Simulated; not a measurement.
**SiC (P6_3mc):V_C (site 1), thermodynamic levels from a 108-atom cell**

Aim: at which Fermi levels does V_C (site 1) in SiC (P6_3mc) change its charge? The model is a cell of 108 host atoms with 1 C taken out.

Main program and level: unnamed code; place-levels on r2SCAN runs: charge-transition levels and formation energies with image-charge correction and potential alignment at the atomic sites; PAW set soft_1.

## (1) The structure

The cell holds 107 atoms: 54 Si and 53 C. Its edges and angles: a = 9.513 Å, b = 9.513 Å, c = 15.561 Å, α = 90.0°, β = 90.0°, γ = 120.0°. It derives from SiC (space group P6_3mc). Nearest the centre at fractional (0.556, 0.444, 0.542): Si88 at 1.94 Å, Si53 at 1.94 Å, Si100 at 1.94 Å, Si51 at 1.94 Å, C47 at 3.17 Å, C94 at 3.17 Å, C106 at 3.17 Å, C11 at 3.17 Å.

Known beforehand: the electronic dielectric constant, (7.09, 7.09, 7.35), and the static one, (10.43, 10.43, 10.95), computed on the host (DFPT, PBEsol, on the r2SCAN cell), and a cell off the functional's own equilibrium shifts the ionic part.

The relaxed host is scaled by +3.0 % along all axes; the dielectric constants are those of the unstrained host.

The cell's shortest repeat is 9.5 Å.

## (2) The runs of each charge state

A transition level is the Fermi level at which two charge states cost the same, so each charge needs its own total energy, at its own relaxed structure.

Random displacements of about 0.05 Å break the site symmetry at the start, so that the relaxation can reach a distorted minimum if there is one. Forces are taken at one point at (¼, ¼, ¼). The cell holds 2 electrons more than the neutral one, with a uniform background that keeps it neutral on the whole.

The sampling was tested on the host first: at the k-points planned (1x1x1 shifted 0.25 0.25 0.25) its energy lies -0.040 eV an atom from the dense-mesh value, a large miss, so this sampling is coarse for the host.

One state's input; the others differ in charge, spin, start and seed, and in occupations where the table says so.

qm2.relax/input.yaml reads:

```yaml
crystal:
  lattice:
    - [9.51307478, 0.0, 0.0]
    - [-4.75653739, 8.23856442, 0.0]
    - [0.0, 0.0, 15.56110033]
  atoms:
    - { symbol: Si, position: [0.11111111, 0.22222222, 0.8329854] }
    - { symbol: Si, position: [0.22222222, 0.11111111, 0.3329854] }
[... 8 atom lines left out ...]
    - { symbol: C, position: [0.22222222, 0.11111111, 0.54152848] }
[... 11 atom lines left out ...]
    - { symbol: C, position: [0.22222222, 0.44444444, 0.54152848] }
[... 5 atom lines left out ...]
    - { symbol: Si, position: [0.0, 0.66666667, 0.49972248] }
[... 11 atom lines left out ...]
    - { symbol: Si, position: [0.33333333, 0.0, 0.49972248] }
[... 3 atom lines left out ...]
    - { symbol: C, position: [0.44444444, 0.22222222, 0.70799668] }
[... 1 atom line left out ...]
    - { symbol: C, position: [0.55555556, 0.11111111, 0.54152848] }
[... 2 atom lines left out ...]
    - { symbol: Si, position: [0.55555556, 0.44444444, 0.3329854] }
    - { symbol: Si, position: [0.55555556, 0.44444444, 0.66650102] }
[... 1 atom line left out ...]
    - { symbol: Si, position: [0.33333333, 0.33333333, 0.49972248] }
[... 2 atom lines left out ...]
    - { symbol: C, position: [0.33333333, 0.33333333, 0.37436694] }
    - { symbol: C, position: [0.44444444, 0.55555556, 0.70799668] }
[... 6 atom lines left out ...]
    - { symbol: Si, position: [0.33333333, 0.66666667, 0.49972248] }
[... 5 atom lines left out ...]
    - { symbol: C, position: [0.55555556, 0.77777778, 0.54152848] }
[... 17 atom lines left out ...]
    - { symbol: Si, position: [0.66666667, 0.33333333, 0.49972248] }
[... 2 atom lines left out ...]
    - { symbol: C, position: [0.66666667, 0.33333333, 0.37436694] }
    - { symbol: C, position: [0.77777778, 0.55555556, 0.70799668] }
[... 1 atom line left out ...]
    - { symbol: C, position: [0.88888889, 0.44444444, 0.54152848] }
[... 5 atom lines left out ...]
    - { symbol: Si, position: [0.66666667, 0.66666667, 0.49972248] }
[... 2 atom lines left out ...]
    - { symbol: C, position: [0.66666667, 0.66666667, 0.37436694] }
[... 2 atom lines left out ...]
    - { symbol: C, position: [0.88888889, 0.77777778, 0.54152848] }
    - { symbol: C, position: [0.77777778, 0.88888889, 0.04152848] }
  host:
    repeats: [3, 3, 1]
    atoms:
      - { symbol: Si, position: [0.33333333, 0.66666667, 0.8329854] }
      - { symbol: Si, position: [0.66666667, 0.33333333, 0.3329854] }
      # ... 10 more atoms of the perfect host
total_charge: -2
basis:
  ecutwfc: 500
  xc_grid: 2
hamiltonian:
  xc: r2scan
  pseudopotentials: { kind: paw, paw: { folder: soft_1 } }
kpoints:
  mp_grid: { grid: [1, 1, 1], shift: [0.25, 0.25, 0.25] }
scf:
  occupations: { method: fixed }
  max_iter: 80
output:
  forces: true
  charged_corrections:
    epsilon: [7.09, 7.09, 7.35]
    static_epsilon: [10.43, 10.43, 10.95]
    defect_position: [0.555556, 0.444444, 0.541528]
relax:
  f_tol: 0.02
  max_steps: 80
  random_displacement: { amplitude: 0.05, seed: 2036 }
checkpoint:
  write: "../qm2.relax.run"
  compress: false
  write_wavefunctions: true
  write_every: 100000
```

The run is started by

```bash
dft run input.yaml --threads 4 --pin off --max-ram 15073MiB --backend cpu --events-out ev --progress --plain --runs-dir out
```

Defect states can disperse in a cell of this size, so the energy is taken again at a 2×2×2 shifted mesh, on the relaxed structure.

The run of this state that the levels use, under r2SCAN:

qm2.point/input.yaml reads:

```yaml
crystal:
  checkpoint: "../qm2.relax.run"
  host: checkpoint
total_charge: -2
basis:
  ecutwfc: 500
  xc_grid: 2
hamiltonian:
  xc: r2scan
  pseudopotentials: { kind: paw, paw: { folder: soft_1 } }
kpoints:
  mp_grid: { grid: [2, 2, 2], shift: [0.5, 0.5, 0.5] }
scf:
  occupations: { method: fermi_dirac, width: 0.01 }
  max_iter: 80
output:
  forces: true
  eigenvalues: true
  charged_corrections:
    epsilon: [7.09, 7.09, 7.35]
    static_epsilon: [10.43, 10.43, 10.95]
    defect_position: [0.555556, 0.444444, 0.541528]
  eigenstates: { localisation: true }
  populations: true
  band_densities: [{ bands: [v1, v1] }, { bands: [c1, c1] }]
  write_density: true
  write_potential: true
  volumetric_format: npy
checkpoint:
  read: "../qm2.relax.run"
  write: "../qm2.point.run"
  compress: false
  write_wavefunctions: false
  write_every: 100000
```

Relaxations under r2SCAN at one point at (¼, ¼, ¼); times on 4 threads of Arm Neoverse V2, shared host:

| charge | moment (μB) | occupations | outcome | steps | largest displacement against the far atoms (Å) | time |
| --- | --- | --- | --- | --- | --- | --- |
| −2 | 0 | fixed | converged | 19 | 0.84 | 7 min |
| −1 | 1 | fixed | converged | 16 | 0.26 | 17 min |
| 0 | 0 | fixed | converged | 11 | 0.24 | 4.3 min |
| +1 | 1 | fixed | converged | 10 | 0.13 | 11 min |
| +2 | 0 | fixed | converged | 6 | 0.22 | 2.7 min |

Single points under r2SCAN at a 2×2×2 shifted mesh; times on 4 threads of Arm Neoverse V2, shared host:

| charge | moment (μB) | occupations | outcome | time |
| --- | --- | --- | --- | --- |
| −2 | 0 | fermi-dirac | converged | 3 min |
| −1 | 1 | fermi-dirac | converged | 7.9 min |
| 0 | 0 | fermi-dirac | converged | 2.9 min |
| +1 | 1 | fermi-dirac | converged | 8.9 min |
| +2 | 0 | fermi-dirac | converged | 2.7 min |

Distances (Å) from the ideal centre to the nearest atoms after relaxation with r2SCAN:

```
charge  moment (μB)       1.       2.       3.       4.      5.      6.
    −2            0  Si 1.10  Si 1.94  Si 1.95  Si 1.96  C 3.11  C 3.13
    −1            1  Si 1.81  Si 1.84  Si 1.92  Si 1.93  C 3.07  C 3.08
     0            0  Si 1.90  Si 1.92  Si 1.97  Si 1.98  C 3.04  C 3.07
    +1            1  Si 2.04  Si 2.05  Si 2.06  Si 2.06  C 3.16  C 3.16
    +2            0  Si 2.08  Si 2.13  Si 2.13  Si 2.17  C 3.16  C 3.17
```

## (3) Placing the levels, r2SCAN

A charged cell interacts with its images and the background, and its potential has another zero than the host's. place-levels removes the first by a point-charge model, screened by the static dielectric constant since the ions have relaxed around the charge, and the second by comparing potentials at atoms far from the defect.

The host is a run of the defect-free crystal in the same cutoffs, grids and k-points, so that basis and sampling errors cancel in part in the differences. The host is run in a cell of 12 atoms on a matching mesh. Its band edges are searched through the zone by a band path, so the gap is smaller than, or equal to, that on the mesh. Chemical potentials are energies per atom of C (diamond), run with the same functional and cutoff. Carbon is taken as diamond, which semilocal functionals can put about 0.1 eV an atom over graphite.

levels.point.yaml reads:

```yaml
host:
  run: host.point.run
states: [qm2.point.run, qm1_M1.point.run, q0.point.run, qp1_M1.point.run, qp2.point.run]
geometry_from:
  qm2.point.run: qm2.relax.run
  qm1_M1.point.run: qm1_M1.relax.run
  q0.point.run: q0.relax.run
  qp1_M1.point.run: qp1_M1.relax.run
  qp2.point.run: qp2.relax.run
  host.point.run: host.relax.run
chemical_potentials:
  C:
    energy: -251.553391
    dataset: "<sha256 of the dataset>"
epsilon: [7.09, 7.09, 7.35]
static_epsilon: [10.43, 10.43, 10.95]
vertical:
  - { from: qm2.point.run, to: qm2.point_neutral.run }
  - { from: qm1_M1.point.run, to: qm1_M1.point_neutral.run }
  - { from: qp1_M1.point.run, to: qp1_M1.point_neutral.run }
  - { from: qp2.point.run, to: qp2.point_neutral.run }
```

The run is started by

```bash
dft place-levels levels.point.yaml -- --threads 4 --pin off --max-ram 15073MiB
```

Numbers of over 12 decimals in the logs are rounded to 6 here.

What it wrote:

```text
[... repeated set-up lines and file paths are left out, and long positions are rounded to six places ...]
(+2/+1) 1.317 eV above the valence edge, 1.042 eV under the conduction edge
(+1/0) 1.504 eV above the valence edge, 0.854 eV under the conduction edge
(0/-1) 2.231 eV above the valence edge, 0.127 eV under the conduction edge
(-1/-2) 2.321 eV above the valence edge, 0.037 eV under the conduction edge
formation energy of charge +2: +2.245 eV with the Fermi level at the valence edge
formation energy of charge +1: +3.561 eV with the Fermi level at the valence edge
formation energy of charge 0: +5.065 eV with the Fermi level at the valence edge
formation energy of charge -1: +7.296 eV with the Fermi level at the valence edge
formation energy of charge -2: +9.616 eV with the Fermi level at the valence edge
vertical -2 to 0: no energy, since no alignment is typed
  the change from vertical[0].from (qm2.point.run) to vertical[0].to (qm2.point_neutral.run): by its potential at epsilon [7.09, 7.09, 7.35] it stands at 0.579 0.421 0.522, with an rms radius of about 2.8 Å (1.6 1.6 1.7 Å across the planes of the cell's [...]
vertical -1 to 0: no energy, since no alignment is typed
  the change from vertical[1].from (qm1_M1.point.run) to vertical[1].to (qm1_M1.point_neutral.run): by its potential at epsilon [7.09, 7.09, 7.35] it stands at 0.534 0.428 0.529, with an rms radius of about 2.3 Å (1.8 1.0 1.1 Å across the planes of the cell's [...]
vertical +1 to 0: no energy, since no alignment is typed
  the change from vertical[2].from (qp1_M1.point.run) to vertical[2].to (qp1_M1.point_neutral.run): by its potential at epsilon [7.09, 7.09, 7.35] it stands at 0.555 0.455 0.546, with an rms radius of about 2.9 Å (1.5 1.6 1.9 Å across the planes of the cell's [...]
vertical +2 to 0: no energy, since no alignment is typed
  the change from vertical[3].from (qp2.point.run) to vertical[3].to (qp2.point_neutral.run): by its potential at epsilon [7.09, 7.09, 7.35] it stands at 0.545 0.454 0.545, with an rms radius of about 3.3 Å (1.7 1.7 2.3 Å across the planes of the cell's [...]
  edges by r2scan, gap 2.358 eV; the host is sampled to repeats of 19.03 Å
  the defect's cells are sampled to repeats of 19.03 Å, like sampling
  charge +2: -47888.9429 eV with its correction of +0.392 eV, at epsilon [10.43, 10.43, 10.95], aligned at sites: -0.1272 eV, mean over 69 atomic sites at or beyond 4.76 Å from the host's site at [0.5554, 0.4447, 0.5416] by the defect at [0.5556, 0.4444, [...]
  charge +1: -47879.2751 eV with its correction of +0.062 eV, at epsilon [10.43, 10.43, 10.95], aligned at sites: -0.0999 eV, mean over 69 atomic sites at or beyond 4.76 Å from the host's site at [0.5554, 0.4447, 0.5416] by the defect at [0.5556, 0.4444, [...]
  charge 0: +0.000 eV for its dipole among its images, +0.030 omitted
  charge -1: -47858.8379 eV with its correction of +0.217 eV, at epsilon [10.43, 10.43, 10.95], aligned at sites: -0.0554 eV, mean over 69 atomic sites at or beyond 4.76 Å from the host's site at [0.5554, 0.4447, 0.5416] by the defect at [0.5556, 0.4444, [...]
  charge -2: -47848.1659 eV with its correction of +0.742 eV, at epsilon [10.43, 10.43, 10.95], aligned at sites: -0.0474 eV, mean over 69 atomic sites at or beyond 4.76 Å from the host's site at [0.5554, 0.4447, 0.5416] by the defect at [0.5556, 0.4444, [...]
  of states[4] (qp2.point.run): it parts from the run at its places by a charge that spreads by about 1.7 Å along one vector (1.4 Å or more is wide), by its potential at epsilon [7.09, 7.09, 7.35], taken for that of held ions (one typed too small widens it), [...]
  of states[3] (qp1_M1.point.run): it parts from the run at its places by a charge that spreads by about 1.6 Å along one vector (1.4 Å or more is wide), by its potential at epsilon [7.09, 7.09, 7.35], taken for that of held ions (one typed too small widens [...]
  of states[1] (qm1_M1.point.run): it parts from the run at its places by a charge that spreads by about 1.8 Å along one vector (1.4 Å or more is wide), by its potential at epsilon [7.09, 7.09, 7.35], taken for that of held ions (one typed too small widens [...]
  of states[0] (qm2.point.run): it parts from the run at its places by a charge that spreads by about 1.6 Å along one vector (1.4 Å or more is wide), by its potential at epsilon [7.09, 7.09, 7.35], taken for that of held ions (one typed too small widens it), [...]
  of vertical[0].from (qm2.point.run): its sublattices stand up to 0.0374 Å off the host's, which by the two runs' forces adds about +0.01 eV to its energy against the host's, and moves the band edges: relax the crystal first, and build the cells on it; [...]
  of vertical[1].from (qm1_M1.point.run): its sublattices stand up to 0.0363 Å off the host's, which by the two runs' forces adds about -0.01 eV to its energy against the host's, and moves the band edges: relax the crystal first, and build the cells on it; [...]
  of vertical[2].from (qp1_M1.point.run): stability_check_not_made; [...]
  vertical[2].to (qp1_M1.point_neutral.run): levels filled in part (TS 0.001 eV): its energy is of no whole electron's
  of vertical[3].from (qp2.point.run): it parts from the run at its places by a charge that spreads by about 1.7 Å along one vector (1.4 Å or more is wide), by its potential at epsilon [7.09, 7.09, 7.35], taken for that of held ions (one typed too small [...]
  vertical[3].to (qp2.point_neutral.run): levels filled in part (TS 0.005 eV): its energy is of no whole electron's
```

Wall time 0.62 s (4 threads of Arm Neoverse V2, shared host).

(Continued in part 2 of 2.)

[Logs are printed without paths, hosts, clocks, repeated set-up lines and the standing remarks that a program may print on its own settings, such as how far it seeks lower states.]

[Hosts, paths, dates, database ids (printed as entryN), source tags and the programs' standing remarks are cut or masked in the printed files.]

[Where a table of states has a column of steps, it counts the stored structures, which are thinned; the runs took as many ionic steps or more.]

[A defect's name tells the site on which it was built; relaxed atoms can leave that site.]

[For some hosts the program warned that the k-mesh of the response run may be too coarse for force constants and the static dielectric constant; such warnings are not shown here.]
